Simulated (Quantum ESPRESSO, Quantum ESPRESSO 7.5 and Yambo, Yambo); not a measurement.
# How the form of the self-energy moves the gap of Al2O3 (Corundum)

Aim: compare treatments of exchange, screening and correlation for the gap of Al2O3 (Corundum).

Method: PBE and many-body steps on it, plane waves, in Quantum ESPRESSO 7.5 and Yambo 5.3.0.

**What was measured.**

- Gap 8.7 eV: optical band gap of host from absorption; optical absorption, quoted from earlier work; bulk crystal (high-purity reference sample) (quoted in “Multi-petahertz electron interference in Cr:Al2O3 solid-state material”, 2018, pmc:5906618).

**1. The starting structure**

It takes space group R-3c (No. 167, trigonal). Conventional cell: a = 4.760 Å, b = 4.760 Å, c = 12.996 Å, α = 90.00°, β = 90.00°, γ = 120.00°. Nearest to Al lie 6 O at 1.85 to 1.97 Å. Nearest to O lie 4 Al at 1.85 to 1.97 Å. Farther neighbours and most contacts between anions are not listed.

Structure file:

```cif
data_structure
_symmetry_space_group_name_H-M 'P 1'
_symmetry_Int_Tables_number 1
_cell_length_a 5.1302
_cell_length_b 5.1302
_cell_length_c 5.1302
_cell_angle_alpha 55.287
_cell_angle_beta 55.287
_cell_angle_gamma 55.287
_cell_volume 85.02
loop_
_atom_site_label
_atom_site_type_symbol
_atom_site_fract_x
_atom_site_fract_y
_atom_site_fract_z
_atom_site_occupancy
Al1 Al 0.35216 0.35216 0.35216 1
Al2 Al 0.14784 0.14784 0.14784 1
Al3 Al 0.64784 0.64784 0.64784 1
Al4 Al 0.85216 0.85216 0.85216 1
O5 O 0.55668 0.94332 0.25000 1
O6 O 0.25000 0.55668 0.94332 1
O7 O 0.94332 0.25000 0.55668 1
O8 O 0.44332 0.05668 0.75000 1
O9 O 0.75000 0.44332 0.05668 1
O10 O 0.05668 0.75000 0.44332 1
```

The cell and positions come from the Crystallography Open Database and are kept as given unless a step says otherwise.

**2. Empty states on the mesh, 4×4×4 mesh, 378 bands**

This step: Quantum ESPRESSO 7.5; DFT, PBE, plane waves, norm-conserving pseudopotentials.

The sums over transitions need many empty states on a uniform mesh; this step solves for them.

Input file pw.in:

```
&control
  calculation = 'nscf'
  prefix = 'x'
  outdir = 'o'
  pseudo_dir = 'pseudo'
/
&system
  ibrav = 0
  nat = 10
  ntyp = 2
  ecutwfc = 72.0
  nbnd = 378
  force_symmorphic = .true.
/
&electrons
  conv_thr = 1e-9
  electron_maxstep = 80
  diago_full_acc = .true.
  diago_thr_init = 5e-6
/
ATOMIC_SPECIES
  Al 26.982 Al.upf
  O 15.999 O.upf
CELL_PARAMETERS angstrom
  2.3802500000 1.3742379782 4.3318666667
  -2.3802500000 1.3742379782 4.3318666667
  -0.0000000000 -2.7484759565 4.3318666667
ATOMIC_POSITIONS crystal
  Al 0.3521600000 0.3521600000 0.3521600000
  Al 0.1478400000 0.1478400000 0.1478400000
  Al 0.6478400000 0.6478400000 0.6478400000
  Al 0.8521600000 0.8521600000 0.8521600000
  O 0.5566800000 0.9433200000 0.2500000000
  O 0.2500000000 0.5566800000 0.9433200000
  O 0.9433200000 0.2500000000 0.5566800000
  O 0.4433200000 0.0566800000 0.7500000000
  O 0.7500000000 0.4433200000 0.0566800000
  O 0.0566800000 0.7500000000 0.4433200000
K_POINTS automatic
  4 4 4 0 0 0
```

Run with:

```console
OMP_NUM_THREADS=1 mpirun -n 4 pw.x -nk 4 -in pw.in > pw.out
```

The log of the run:

```text
Program PWSCF v.7.5 starts

     This program is part of the open-source Quantum ESPRESSO suite
     for quantum simulation of materials; please cite
         "P. Giannozzi et al., J. Phys.:Condens. Matter 21 395502 (2009);
         "P. Giannozzi et al., J. Phys.:Condens. Matter 29 465901 (2017);
         "P. Giannozzi et al., J. Chem. Phys. 152 154105 (2020);
     in publications or presentations arising from this work. More details at

     Atomic positions and unit cell read from directory:
     o/x.save/

     Message from routine setup:
[...]
k = 0.0000 0.6222-0.1974 (  5936 PWs)   bands (ev):

[...]
42.9313  42.9313  43.3330  43.3330  44.7271  44.7271  45.6981  45.6981
     [... 36 further rows ...]
   142.8243 142.8243 143.2827 143.2827 144.3824 144.3824 144.6021 144.6021
   145.3058 145.3058

          k =-0.2694-0.1555 0.1974 (  5916 PWs)   bands (ev):

     [... further k-points ...]

     highest occupied, lowest unoccupied level (ev):     7.7188   13.9851

     XML data file, pseudopotentials, collected wavefunctions

=------------------------------------------------------------------------------=
   JOB DONE.
=------------------------------------------------------------------------------=
```

Elapsed: 3.1 min, on 4 MPI ranks of Arm Neoverse V1, shared host; peak memory 1.1 GiB; 12 min of CPU time.

Numbers from this step:

```yaml
gap: 6.266 eV
k_of_the_valence_top: 0, 0, 0
k_of_the_conduction_bottom: 0, 0, 0
least_direct_gap: 6.266 eV
k_points_computed: 14
lowest_point_of_the_top_converged_band_above_the_valence_top: 137.0693 eV
```

On this mesh the gap is 6.266 eV.

The density comes from a self-consistent run that is not shown.

**3. Conversion and set-up**

This step: Yambo 5.3.0; conversion and set-up on PBE, plane waves, norm-conserving pseudopotentials.

The states are converted to the many-body program's format and the q mesh is built.

Run with:

```console
(cd o/x.save; p2y > p2y.log; mv SAVE ../..); yambo > setup.log
```

The log of the run:

```text
 Yambo, version 5.3.0

 [02] CORE Variables Setup
 =========================

  [02.01] Unit cells
  ==================

  Cell kind             :  Unknown
  Atoms in the cell     :  Al  O
  number of Al atoms    :   4
  number of O  atoms    :   6

  List of atomic masses
  Mass of Al    :  26.98200
  Mass of O     :  15.99900

  List of atomic coordinates    : [cc]
  Al1       :  0.35418E-16 -0.66549E-10   8.6484      order 1
  Al2       : -0.25722E-16 -0.27938E-10   3.6307      order 2
  Al3       :  0.25306E-15 -0.12242E-09   15.910      order 3
[...]
Q [ 1]         [rlu]:  0.000000  0.000000  0.000000
 Q [ 2]         [rlu]: -0.13482E-16 -0.27360E-16  0.25000
 Q [ 3]         [rlu]:  0.26965E-16  0.54720E-16 -0.50000
[...]
Q [ 8]         [rlu]:  0.250000  0.250000  0.250000
 Q [ 9]         [rlu]:  0.250000  0.250000  0.500000
 Q [10]         [rlu]:  0.250000  0.250000 -0.250000
 Q [11]         [rlu]:  0.250000  0.500000  0.500000
 Q [12]         [rlu]:  0.250000  0.500000  0.750000
 Q [13]         [rlu]: -0.500000 -0.500000 -0.500000
 Q [14]         [rlu]: -0.25000      0.44742E-17 -0.50000

  [03.01] X indexes
  =================

   [03.01.01] Sigma indexes
   ========================

 [06] Game Over & Game summary
```

**4. G0W0, Godby-Needs plasmon pole**

Now the one-shot GW correction: screening in the RPA, then the self-energy of the levels asked for.

This step: G0W0 on PBE, plane waves, norm-conserving pseudopotentials.

Input file gw2.in:

```
HF_and_locXC
gw0
dyson
ppa
em1d
rim_cut
RandQpts= 1000000
RandGvec= 1 RL
EXXRLvcs= 72 Ry
VXCRLvcs= 288 Ry
Chimod= "HARTREE"
% BndsRnXp
 1 | 168 |
%
NGsBlkXp= 10 Ry
% LongDrXp
 1 | 1 | 1 |
%
% GbndRnge
 1 | 168 |
%
DysSolver= "n"
ExtendOut
PPAPntXp= 27.21138 eV
% QPkrange
 1 | 1 | 23 | 26 |
%
```

Run with:

```console
OMP_NUM_THREADS=1 mpirun -n 4 yambo -F gw2.in -J gw2 -C gw2 > gw2.log
```

The log of the run:

```text
 Yambo, version 5.3.0

 [02] CORE Variables Setup
 =========================

  [... cell, symmetries and grids as in the set-up ...]

  [02.05] Energies & Occupations
  ==============================

  [X] === General ===
  [X] Electronic Temperature                        :  0.000000  0.000000 [eV K]
  [X] Bosonic    Temperature                        :  0.000000  0.000000 [eV K]
  [X] Finite Temperature mode                       : no
  [X] El. density                                   :  0.56459E+24 [cm-3]
  [X] Fermi Level                                   :  7.718765 [eV]

  [X] === Gaps and Widths ===
  [X] Conduction Band Min                           :  6.266285 [eV]
  [X] Valence Band Max                              :  0.000000 [eV]
  [X] Filled Bands                                  :  24
  [X] Empty Bands                                   :    25   378
  [X] Direct Gap                                    :  6.266285 [eV]
  [X] Direct Gap localized at k                     :  1
  [X] Indirect Gap                                  :  6.266285 [eV]
  [X] Indirect Gap between kpts                     :  1  1
  [X] Last valence band width                       :  0.549059 [eV]
  [X] 1st conduction band width                     :  3.582157 [eV]

 [03] Transferred momenta grid and indexing
 ==========================================

 IBZ Q-points                                      :  14
 BZ  Q-points                                      :   64

 K/Q-points units:
 rlu = crystal or reduced units; cc = cartesian coordinates; iku = interal k-units

 Q [ 1]         [rlu]:  0.000000  0.000000  0.000000
 Q [ 2]         [rlu]: -0.13482E-16 -0.27360E-16  0.25000
 Q [ 3]         [rlu]:  0.26965E-16  0.54720E-16 -0.50000
 Q [ 4]         [rlu]:  0.86127E-17  0.25000      0.25000
 Q [ 5]         [rlu]: -0.12880E-16  0.25000      0.50000
 Q [ 6]         [rlu]: -0.15111E-16  0.25000     -0.25000
 Q [ 7]         [rlu]:  0.11061E-15 -0.50000     -0.50000
 Q [ 8]         [rlu]:  0.250000  0.250000  0.250000
 Q [ 9]         [rlu]:  0.250000  0.250000  0.500000
 Q [10]         [rlu]:  0.250000  0.250000 -0.250000
 Q [11]         [rlu]:  0.250000  0.500000  0.500000
 Q [12]         [rlu]:  0.250000  0.500000  0.750000
 Q [13]         [rlu]: -0.500000 -0.500000 -0.500000
 Q [14]         [rlu]: -0.25000      0.44742E-17 -0.50000

 [04] Coloumb potential Random Integration (RIM)
 ===============================================

  [04.01] RIM initialization
  ==========================

  * Diagonal components only detected *

  8 x (sBL volume)        :  0.054043 [a.u.]
  sBZ random points       :  1000000
  Points outside the sBZ  :   7967396
  RL volume               :  0.432347 [a.u.]
  Integrated volume       :  0.434116 [a.u.]

  [04.02] RIM integrals
  =====================

  Gamma point sphere radius             :  0.068580 [a.u.]
  Points outside the sphere             :   800626
  [Int_sBZ(q=0) 1/q^2]*(Vol_sBZ)^(-1/3) =:  7.770918
                                 should be <:  7.795600

  Summary of Coulomb integrals for non-metallic bands |Q|[au] RIM/Bare

  Q [1] 0.100000E-4 0.996834 * Q [8] 0.191887 1.041586
  Q [2] 0.211524 1.077508 * Q [4] 0.238781 1.069714
  Q [9] 0.325746 1.027742 * Q [6] 0.349219 1.032846
  Q [11] 0.378062 1.020848 * Q [13] 0.383774 1.015523
  Q [5] 0.398466 1.024401 * Q [14] 0.398466 1.024201
  Q [10] 0.408285 1.024609 * Q [3] 0.423049 1.022144
  Q [7] 0.477561 1.017329 * Q [12] 0.518880 1.013830

 [WARNING] [Xp] User bands 1-168 break level degeneracy

 [05] Dipoles
 ============

  [05.01] Setup: observables and procedures
  =========================================

  [WARNING] [x,Vnl] slows the Dipoles computation. To neglect it rename the ns.kb_pp file

 [06] Dynamic Dielectric Matrix (PPA)
 ====================================

 [WR./gw2//ndb.pp]---------------------------------------------------------------
  Brillouin Zone Q/K grids (IBZ/BZ)                :   14   64   14   64
  RL vectors                                       :   7193 [WF]
  Coulomb cutoff potential                         : none
  Electronic Temperature                           :  0.000000 [K]
  Bosonic    Temperature                           :  0.000000 [K]
  PPA    diel. fun.  energies                      : Perdew, Burke & Ernzerhof(X)+Perdew, Burke & Ernzerhof(C)
  wavefunctions                                    : Perdew, Burke & Ernzerhof(X)+Perdew, Burke & Ernzerhof(C)
  Global Gauge                                     : length
  X matrix size                                    :  309
  X band range                                     :    1  168
  X e/h energy range                               : -1.000000 -1.000000 [eV]
  X Time ordering                                  : R
  X Hxc Kernel                                     : HARTREE
  X Drude frequency                                :  0.000000  0.000000
  X poles                                          :  100.0000 [o/o]
  RL vectors in the sum                            :   7193
  [r,Vnl] included                                 : yes
  Field direction                                  :  0.577350E-5  0.577350E-5  0.577350E-5
  BZ energy Double Grid                            : no
  BZ energy DbGd points                            : 0
  BZ Q point size factor                           : -1.000000
  X Optical Averaged directions                    : none

 [07] Local Exchange-Correlation + Non-Local Fock
 ================================================

 [VXC] Plane waves :   47361
 [EXS] Plane waves :   5903

 QP @ state[ 1 ] K range:  1  1
 QP @ state[ 1 ] b range:  23  26

 [xc] Functional : Perdew, Burke & Ernzerhof(X)+Perdew, Burke & Ernzerhof(C)
 [xc] LIBXC used to calculate xc functional
  PP Number of Atomic Species                      :  2
  NLCC RL compoments                               :   47361
  PP Number of Atomic Species                      :  2
  NLCC RL compoments                               :   47361

 [xc] E_xc :  -25.09480 [Ha]
      E_xc :  -50.18961 [Ry]

  Local XC kind (lXC) : Perdew, Burke & Ernzerhof(X)+Perdew, Burke & Ernzerhof(C)
  Non-Local XC kind (nlXC) : Hartree-Fock

  Corrections @ K [1] :  [eV]
 <23|nlXC|23> = -25.96448 -0.38622E-17 <23|lXC|23> = -20.46721 -0.18882E-15
 <24|nlXC|24> = -25.83744  0.15856E-16 <24|lXC|24> = -20.39734  0.18882E-15
 <25|nlXC|25> = -8.925464  0.21022E-17 <25|lXC|25> = -13.77888  0.56645E-15
 <26|nlXC|26> = -6.122233 -0.10740E-17 <26|lXC|26> = -11.42354  0.47204E-16

 [08] Dyson equation: Newton solver
 ==================================

  [08.01] G0W0 (W PPA)
  ====================

  [  GW  ] Bands range     :    1  168
  [GW/PPA] G damping       :  0.100000 [eV]

  QP @ state[ 1 ] K range:  1  1
  QP @ state[ 1 ] b range:  23  26

   Sc/G bands                                       :    1  168
   Sc/G damping                                     :  0.100000 ev
   Sc bands terminator                              : no
   Sx RL components                                 :   5903

   QP @ state[ 1 ] K range                          :  1  1
   QP @ state[ 1 ] b range                          :  23  26
   GF energies kind                                 : Perdew, Burke & Ernzerhof(X)+Perdew, Burke & Ernzerhof(C)
   GF WF`s kind                                     : Perdew, Burke & Ernzerhof(X)+Perdew, Burke & Ernzerhof(C)
   Xs energies kind                                 : Perdew, Burke & Ernzerhof(X)+Perdew, Burke & Ernzerhof(C)
   Xs WF`s kind                                     : Perdew, Burke & Ernzerhof(X)+Perdew, Burke & Ernzerhof(C)

 [11] Game Over & Game summary
```

This step gave:

* G0W0 gap on the points computed: 8.455 eV
* starting gap on the mesh: 6.266 eV
* k of the valence top: 0, 0, 0
* k of the conduction bottom: 0, 0, 0
* least direct G0W0 gap on the computed points: 8.455 eV
* Z at the valence top: 0.8182
* Z at the conduction bottom: 0.8537

The gap on the mesh goes from 6.27 eV to 8.45 eV, a correction of +2.19 eV.

(Part 1 of 2 ends here.)

[Paths, hosts, dates, memory and timing lines, banners, echoed tables and standing remarks are left out of the program output.]

[Logs are printed without paths, hosts, clocks, repeated set-up lines and the standing remarks that a program may print on its own settings, such as how far it seeks lower states.]

[Runs of the session that timed out or met a known fault of the program may be left out.]

[Hosts, paths, dates, database ids (printed as entryN), source tags and the programs' standing remarks are cut or masked in the printed files.]
